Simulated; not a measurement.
# CdCl2 (model structure): converging an optical spectrum

Which mesh, basis and number of bands does the spectrum of CdCl2 (model structure) need?

Main program and level: unnamed code; DFT, PBE, plane-wave PAW, default files, scalar-relativistic, independent-particle optical response without local fields.

### 1. The starting structure

The cell holds 3 atoms: 1 Cd and 2 Cl. Its edges and angles: a = 3.925 Å, b = 3.925 Å, c = 29.459 Å, α = 90.0°, β = 90.0°, γ = 90.0°. All Zn replaced by Cd in a single layer of ZnCl2. Vacuum lies along c. The height across the vacuum is the one that the program set for its solve, not the one typed.

### 2. Relaxation

The structure was built or cut out here, so it is relaxed before any spectrum is computed.

The input, input.yaml:

```yaml
crystal:
  lattice:
    - [3.92472393, 0.0, 0.0]
    - [0.0, 3.92472393, 0.0]
    - [0.0, 0.0, 18.6675]
  atoms:
    - { symbol: Cd, position: [0.0, 0.0, 0.5] }
    - { symbol: Cl, position: [0.5, 0.0, 0.57578716] }
    - { symbol: Cl, position: [0.0, 0.5, 0.42421284] }
  periodic: [true, true, false]
kpoints:
  mp_grid: { grid: [6, 6, 1] }
scf:
  occupations: { method: fermi_dirac, width: 0.05 }
hamiltonian:
  xc: pbe
  pseudopotentials: { kind: paw }
output:
  forces: true
  stress: true
relax:
  f_tol: 0.02
  max_steps: 50
  cell: {}
```

Run with:

```bash
$ dft run input.yaml --threads 4 --pin off --max-ram 8192MiB --backend cpu --events-out ev --progress --plain --runs-dir out
```

Numbers of over 12 decimals in the logs are rounded to 6 here.

What it wrote:

```text
[...]
--- Relaxed structure (6 steps of the walk, 6 accepted, 1 SCFs on fresh bases) ---
  F+E_penalty+E_count = -10416.62395107 eV   max|allowed force component| = 8.622e-4 eV/Å   (the final SCF, on the basis selected at the relaxed cell)
  cell:  # Å, volume = 489.1405 Å³
    - [4.074812, 0, 0]
    - [0, 4.074812, 0.0]
    - [0, 0.0, 29.4590272372]
  atoms:
    - { symbol: Cd, position: [0, 0, 0.316838] }
    - { symbol: Cl, position: [0.5, 0, 0.366519] }
    - { symbol: Cl, position: [0, 0.5, 0.267157] }
[key lines of the parts left out:]
SCF converged after 6 iterations
Free energy (F): -10416.623951 eV
Fermi energy:    -6.083453 eV
P = ½ c Tr σ = 0.0045 N/m
```

Elapsed: 11 s, on 4 threads of Arm Neoverse V2, shared host; peak memory 0.73 GiB.

The relaxation ends with a largest force component of 8.6e-4 eV/Å.

### 3. Ground state and bands

The self-consistent density comes first; it also tells whether there is a gap, which decides the occupations and the need for a Drude term.

The input, input.yaml:

```yaml
crystal:
  lattice:
    - [4.0748122097, 0.0, 0.0]
    - [0.0, 4.0748122097, 0.0]
    - [0.0, 0.0, 17.93]
  atoms:
    - { symbol: Cd, position: [0.0, 0.0, 0.5] }
    - { symbol: Cl, position: [0.5, 0.0, 0.581626164] }
    - { symbol: Cl, position: [0.0, 0.5, 0.418373836] }
kpoints:
  mp_grid: { grid: [6, 6, 1] }
  band_path:
    path: [[0.5, 0.5, 0.0], [0.0, 0.0, 0.0], [0.0, 0.5, 0.0], [0.5, 0.5, 0.0]]
    npoints: 16
scf:
  occupations: { method: fermi_dirac, width: 0.05 }
  n_extra_bands: 7
hamiltonian:
  xc: pbe
  pseudopotentials: { kind: paw }
output:
  forces: true
  stress: true
  populations: true
  write_bands: true
```

What it wrote:

```text
[...]
Crystal: 3 atoms, lattice volume = 297.711 Å³
Basis set: ecut = 420 eV, 5851 PW (Γ), exchange–correlation on 60×60×240 points (8 copies of the dense FFT grid, shifted against one another)
Bands: 24, of which v1, the nominal top of the filled ones, is band 17 counted from 1 (16 counted from 0)
[...]
k-points: 10 of 36
[...]
SCF 1 converged in 7 iterations: F = -10416.623958 eV  dr2 = 4.35e-9
[...]
SCF converged after 7 iterations
Free energy (F): -10416.623958 eV
[...]
Fermi energy:    -3.118177 eV
[...]
```

Run time: 4 s. Hardware: 4 threads; peak memory 0.66 GiB.

There is a gap, 3.65 eV on the path, so no carriers' term is needed.

### 4. Spectrum

The spectrum is a sum over vertical transitions between filled and empty bands at the fixed density, so many empty bands are needed.

input.yaml, the sections that differ from step 3:

```yaml
kpoints:
  mp_grid: { grid: [6, 6, 1] }
scf:
  occupations: { method: fixed }
output:
  optics:
    e_range: [0, 15]
    de: 0.05
    sigma: 0.15
    nscf_kmesh: { grid: [14, 14, 1] }
    bands: { spectra_wanted_up_to: 15 }
# crystal, hamiltonian: as in step 3
```

What it wrote:

```text
[...]
Crystal: 3 atoms, lattice volume = 297.711 Å³
Basis set: ecut = 420 eV, 5851 PW (Γ)
Bands: 21, of which v1, the nominal top of the filled ones, is band 17 counted from 1 (16 counted from 0)
[...]
k-points: 10 of 36
[...]
SCF 1 converged in 9 iterations: F = -10416.623977 eV  dr2 = 1.58e-12
[...]
SCF converged after 9 iterations
Free energy (F): -10416.623977 eV
[...]
Fermi energy:    -4.996745 eV
[...]
(head of the table of spectra)
# eps_inf(xx yy zz) = 1.728660 1.728660 1.700885
# eps_inf_bands = all
# eps_inf_summed_bands(xx yy zz) = 1.694556 1.694556 1.666759
# eps_inf_completed(xx yy zz) = 1.728660 1.728660 1.700885
# k_sum = mesh_cells
# eps2_relative_error = 0.0072
# eps_inf_relative_error = 0.0042
# f_sum_n_eff(xx yy zz) = 15.357730 15.357730 15.375419 of n_electrons = 34.000000
# f_sum_n_eff_momentum_only(xx yy zz) = 17.465691 17.465691 17.488923
# n_bands = 62
# n_bands_set_by = photon_energy
# valid_up_to_ev = 20.147779
# evaluated_top_ev = 122.950000
# all_electron_strengths = true
# band_completion = completed
# lanczos_steps = 8
# wanted_up_to_ev = 15.000000
# change_inside_cells = 0.0003 (estimated)
```

Run time: 31 s. Hardware: 4 threads; peak memory 1.2 GiB; 2 min of CPU time.

The absorbance of the free sheet, E ∥ x or y has structure finer than the step of the table below, so its rows give means over 0.5 eV, whole bins alone (the curve runs from 0 to 15 eV). Peaks (eV: height): 5.40: 5.92, 8.10: 10.6, 8.70: 8.32, 10.30: 12.0, 12.50: 7.35.

The absorbance of the free sheet, E ∥ x or y by photon energy; means over each step:

photon energy (eV), absorbance of the free sheet, E ∥ x or y (%) and a bar:
```
      3.0        0.0 
      3.5        0.3 #
      4.0        1.4 ####
      4.5        1.7 #####
      5.0        3.0 ########
      5.5        4.8 #############
      6.0        2.8 #######
      6.5        2.6 #######
      7.0        3.4 #########
      7.5        4.4 ############
      8.0        9.1 #########################
      8.5        7.5 ####################
      9.0        7.2 ###################
      9.5        6.5 ##################
     10.0        9.7 ##########################
     10.5       11.1 ##############################
     11.0        9.4 #########################
     11.5        6.4 #################
     12.0        5.4 ###############
     12.5        6.9 ###################
     13.0        5.3 ##############
     13.5        5.1 ##############
     14.0        4.6 #############
     14.5        4.2 ###########
```

### 5. K-mesh of the sum at mesh points

A plain sum over mesh points converges slowly, because sharp features of the joint density of states are sampled at few places.

input.yaml, as its differences from that of step 4:

```diff
@@ -21,3 +21,4 @@
     sigma: 0.15
-    nscf_kmesh: { grid: [14, 14, 1] }
+    nscf_kmesh: { grid: [6, 6, 1] }
+    kdotp_interpolation: "off"
     bands: { spectra_wanted_up_to: 15 }
```

The other runs of the series differ from it in this setting alone.

```
k-mesh of the sum at mesh points  static polarisability along x (Å)  against the last (%)  curve against the last (%)   time  memory (GiB)
                           6×6×1                              1.042                 +0.23                        15.9  7.1 s          0.74
                           7×7×1                               1.04                 +0.07                        12.6  7.7 s          0.74
                         10×10×1                               1.04                 +0.00                         5.9   13 s          0.81
                         13×13×1                               1.04                 +0.00                         3.1   18 s          0.89
                         18×18×1                               1.04                 -0.00                         1.2   32 s           1.3
                         24×24×1                               1.04                 +0.00                         0.0   52 s           1.8
```

The curve's departure is the area between Im ε of a run and of the last, over the area under the last, as far as both reach. Times are for 4 threads of Arm Neoverse V2, shared host.

The absorbance of the free sheet has structure finer than the step of the table below, so its rows give means over 0.5 eV, whole bins alone (the curve runs from 0 to 15 eV). Peaks (eV: height): 6×6×1 5.30: 6.96, 6.05: 4.75, 7.35: 4.90, 8.15: 12.2, 9.00: 9.68, 10.15: 13.9, 12.40: 7.62; 13×13×1 5.40: 5.65, 8.15: 10.5, 8.80: 8.39, 10.30: 12.2, 12.50: 7.39; 24×24×1 5.40: 5.93, 8.10: 10.6, 8.70: 8.29, 10.30: 12.0, 12.50: 7.37.

The runs together. Table of absorbance of the free sheet by photon energy; means over each step:

```
photon energy (eV)  6×6×1 (%)  13×13×1 (%)  24×24×1 (%)
               3.0     6.1e-5       1.4e-5            0
               3.5      0.473        0.336        0.341
               4.0       1.34         1.41         1.40
               4.5       1.85         1.71         1.72
               5.0       3.03         3.00         2.98
               5.5       4.03         4.86         4.81
               6.0       3.52         2.77         2.77
               6.5       2.62         2.57         2.63
               7.0       3.02         3.39         3.38
               7.5       4.29         4.34         4.39
               8.0       9.59         9.17         9.17
               8.5       7.20         7.45         7.45
               9.0       7.47         7.21         7.20
               9.5       6.14         6.44         6.44
              10.0       9.90         9.69         9.68
              10.5       11.2         11.0         11.1
              11.0       8.58         9.50         9.39
              11.5       7.24         6.30         6.35
              12.0       4.81         5.42         5.37
              12.5       6.75         6.83         6.90
              13.0       5.55         5.31         5.28
              13.5       5.07         5.13         5.12
              14.0       4.49         4.62         4.61
              14.5       4.41         4.18         4.21
```

Even the cheapest run, 6×6×1, lies within 1 % of the last. The whole curve is within 5 % from 13×13×1 on.

### 6. K-mesh with k·p interpolation

Interpolation inside the mesh's cells should converge on much coarser meshes.

input.yaml, as its differences from that of step 5:

```diff
@@ -22,3 +22,2 @@
     nscf_kmesh: { grid: [6, 6, 1] }
-    kdotp_interpolation: "off"
     bands: { spectra_wanted_up_to: 15 }
```

The other runs of the series differ from it in this setting alone.

```
k-mesh with k·p interpolation  static polarisability along x (Å)  against the last (%)  main peak (eV)  curve against the last (%)  time  memory (GiB)
                        6×6×1                               1.04                 +0.01           10.31                         0.0  12 s           1.1
                        8×8×1                               1.04                 -0.01           10.31                         0.1  16 s           1.1
                      10×10×1                               1.04                 -0.00           10.31                         0.0  21 s           1.2
                      14×14×1                               1.04                 +0.00           10.30                         0.3  31 s           1.2
                      20×20×1                               1.04                 +0.00           10.31                         0.0  51 s           1.7
```

Times are for 4 threads of Arm Neoverse V2, shared host.

The absorbance of the free sheet has structure finer than the step of the table below, so its rows give means over 0.5 eV, whole bins alone (the curve runs from 0 to 15 eV). Peaks (eV: height): 6×6×1 5.40: 5.94, 8.10: 10.6, 8.70: 8.32, 10.30: 12.0, 12.50: 7.36; 10×10×1 5.40: 5.94, 8.10: 10.6, 8.70: 8.32, 10.30: 12.0, 12.50: 7.35; 20×20×1 5.40: 5.94, 8.10: 10.6, 8.70: 8.32, 10.30: 12.0, 12.50: 7.36.

The runs together. Absorbance of the free sheet against photon energy; means over each step:

```
photon energy (eV)  6×6×1 (%)  10×10×1 (%)  20×20×1 (%)
               3.0          0            0            0
               3.5      0.340        0.340        0.340
               4.0       1.40         1.40         1.40
               4.5       1.72         1.72         1.72
               5.0       2.98         2.99         2.99
               5.5       4.81         4.81         4.81
               6.0       2.76         2.76         2.76
               6.5       2.64         2.64         2.64
               7.0       3.38         3.38         3.38
               7.5       4.40         4.40         4.40
               8.0       9.16         9.16         9.16
               8.5       7.45         7.45         7.45
               9.0       7.19         7.19         7.19
               9.5       6.44         6.44         6.44
              10.0       9.68         9.68         9.68
              10.5       11.1         11.1         11.1
              11.0       9.39         9.39         9.39
              11.5       6.35         6.35         6.35
              12.0       5.37         5.38         5.37
              12.5       6.90         6.90         6.90
              13.0       5.28         5.28         5.28
              13.5       5.13         5.12         5.13
              14.0       4.60         4.60         4.60
              14.5       4.21         4.21         4.22
```

Even the cheapest run, 6×6×1, lies within 1 % of the last. The whole curve is within 5 % from 6×6×1 on.

### 7. Number of bands

Each empty band adds transitions at higher energy and a little to the static response.

input.yaml, as its differences from that of step 6:

```diff
@@ -21,3 +21,3 @@
     sigma: 0.15
-    nscf_kmesh: { grid: [6, 6, 1] }
-    bands: { spectra_wanted_up_to: 15 }
+    nscf_kmesh: { grid: [14, 14, 1] }
+    bands: { spectra_wanted_up_to: 6 }
```

The other runs of the series differ from it in this setting alone.

```
number of bands  polarisability from the summed bands alone (angstrom)  against the last (%)     time  memory (GiB)
       26 bands                                                 0.7927                -23.42     20 s          0.98
       38 bands                                                 0.9357                 -9.61     23 s           1.1
       62 bands                                                  0.991                 -4.26     31 s           1.2
      128 bands                                                  1.019                 -1.57     59 s           1.6
      261 bands                                                  1.035                 +0.00  2.6 min           2.9
```

Times are for 4 threads of Arm Neoverse V2, shared host.

The runs together. Table of absorbance of the free sheet, 26 bands = 62 bands = 261 bands by photon energy; read off at these points:

```
photon energy (eV)  absorbance of the free sheet, 26 bands = 62 bands = 261 bands (%)
             3.250                                                             1.5e-4
             3.500                                                              0.133
             3.750                                                               1.25
             4.000                                                               1.42
             4.250                                                               1.38
             4.500                                                               1.59
             4.750                                                               2.34
             5.000                                                               2.69
             5.250                                                               4.79
             5.400                                                               5.92
             5.500                                                               5.17
             5.750                                                               3.20
             6.000                                                               2.64
             6.250                                                               2.77
             6.500                                                               2.58
             6.750                                                               2.72
```

The last two runs still differ by 1.6 %, so the number of bands isn't converged to 1 % within this series. With the program's estimate for the higher bands added, the runs give 1.040 to 1.040, so the estimate removes most of this error.

### 8. Basis size

The basis has to describe filled and empty states alike.

input.yaml, as its differences from that of step 7:

```diff
@@ -16,2 +16,4 @@
   pseudopotentials: { kind: paw }
+basis:
+  ecutwfc: 230.0
 output:
@@ -22,2 +24,2 @@
     nscf_kmesh: { grid: [14, 14, 1] }
-    bands: { spectra_wanted_up_to: 6 }
+    bands: { spectra_wanted_up_to: 15 }
```

The other runs of the series differ from it in this setting alone.

```
basis size  static polarisability along x (Å)  against the last (%)  main peak (eV)  curve against the last (%)  time  memory (GiB)
    230 eV                              1.024                 -1.53           10.26                         4.9  14 s          0.88
    290 eV                              1.036                 -0.36           10.29                         1.2  18 s          0.99
    360 eV                               1.04                 +0.02           10.30                         0.1  25 s           1.1
    420 eV                               1.04                 +0.01           10.30                         0.1  31 s           1.2
    520 eV                               1.04                 -0.00           10.30                         0.3  41 s           1.4
    670 eV                               1.04                 +0.00           10.31                         0.0  61 s           1.9
```

Times are for 4 threads of Arm Neoverse V2, shared host.

From 290 eV on, the result stays within 1 % of the last run, at 30 % of its time. The whole curve is within 5 % from 230 eV on.

### 9. K-mesh of the static perturbation run

This series holds local fields and the functional's kernel, unlike the sums above. Perturbation theory needs no empty bands, but the field response converges with the mesh more slowly than the energy.

The input, input.yaml:

```yaml
crystal:
  lattice:
    - [4.0748122097, 0.0, 0.0]
    - [0.0, 4.0748122097, 0.0]
    - [0.0, 0.0, 17.93]
  atoms:
    - { symbol: Cd, position: [0.0, 0.0, 0.5] }
    - { symbol: Cl, position: [0.5, 0.0, 0.581626164] }
    - { symbol: Cl, position: [0.0, 0.5, 0.418373836] }
  periodic: [true, true, false]
kpoints:
  mp_grid: { grid: [4, 4, 1] }
scf:
  occupations: { method: fixed }
hamiltonian:
  xc: pbe
  pseudopotentials: { kind: paw }
dielectric:
  field_mesh: kpoints
```

The other runs of the series differ from it in this setting alone.

```
k-mesh of the static perturbation run  static polarisability along x (Å)  against the last (%)  time  memory (GiB)
                                4×4×1                             0.8909                 -1.23  15 s             1
                                5×5×1                             0.8983                 -0.41  21 s           1.1
                                7×7×1                             0.9016                 -0.04  38 s           1.4
                                9×9×1                              0.902                 +0.00  60 s           1.9
```

Times are for 4 threads of Arm Neoverse V2, shared host.

From 5×5×1 on, the result stays within 1 % of the last run, at 35 % of its time.

### 10. Summary of results

```yaml
k_mesh_of_the_sum_at_mesh_points: 6×6×1 (1.042 Å, 7.1 s)
k_mesh_with_k_p_interpolation: 6×6×1 (1.040 Å, 12 s)
number_of_bands: not converged (1.035 angstrom, 2.6 min)
basis_size: 290 eV (1.036 Å, 18 s)
k_mesh_of_the_static_perturbation_run: 5×5×1 (0.8983 Å, 21 s)
```

In words: Settings that hold the static response within 1 %: basis size: 290 eV; k-mesh of the static perturbation run: 5×5×1; k-mesh of the sum at mesh points: 6×6×1; k-mesh with k·p interpolation: 6×6×1. Not converged here: number of bands (summed bands alone). The static response is most sensitive to the number of bands (summed bands alone), where the cheapest run is off by 23.4 %. For the whole curve within 5 %: k-mesh of the sum at mesh points: 13×13×1; k-mesh with k·p interpolation: 6×6×1; basis size: 230 eV. Converging each setting alone doesn't prove that they hold together. Convergence concerns the numerics only. In the base spectrum excitons and phonon-assisted transitions are missing, and so are local fields; PBE gaps are as a rule too small, which pulls the onset down and the polarisability up. In the base run ε includes the program's bounded estimate of what the bands above those summed add. In the base run the cell is 17.9 Å high, and the in-plane polarisability is (ε − 1) times that height over 4π; a run in another cell uses its own height.

[Logs are printed without paths, hosts, clocks, repeated set-up lines and the standing remarks that a program may print on its own settings, such as how far it seeks lower states.]

[Hosts, paths, dates, database ids (printed as entryN), source tags and the programs' standing remarks are cut or masked in the printed files.]
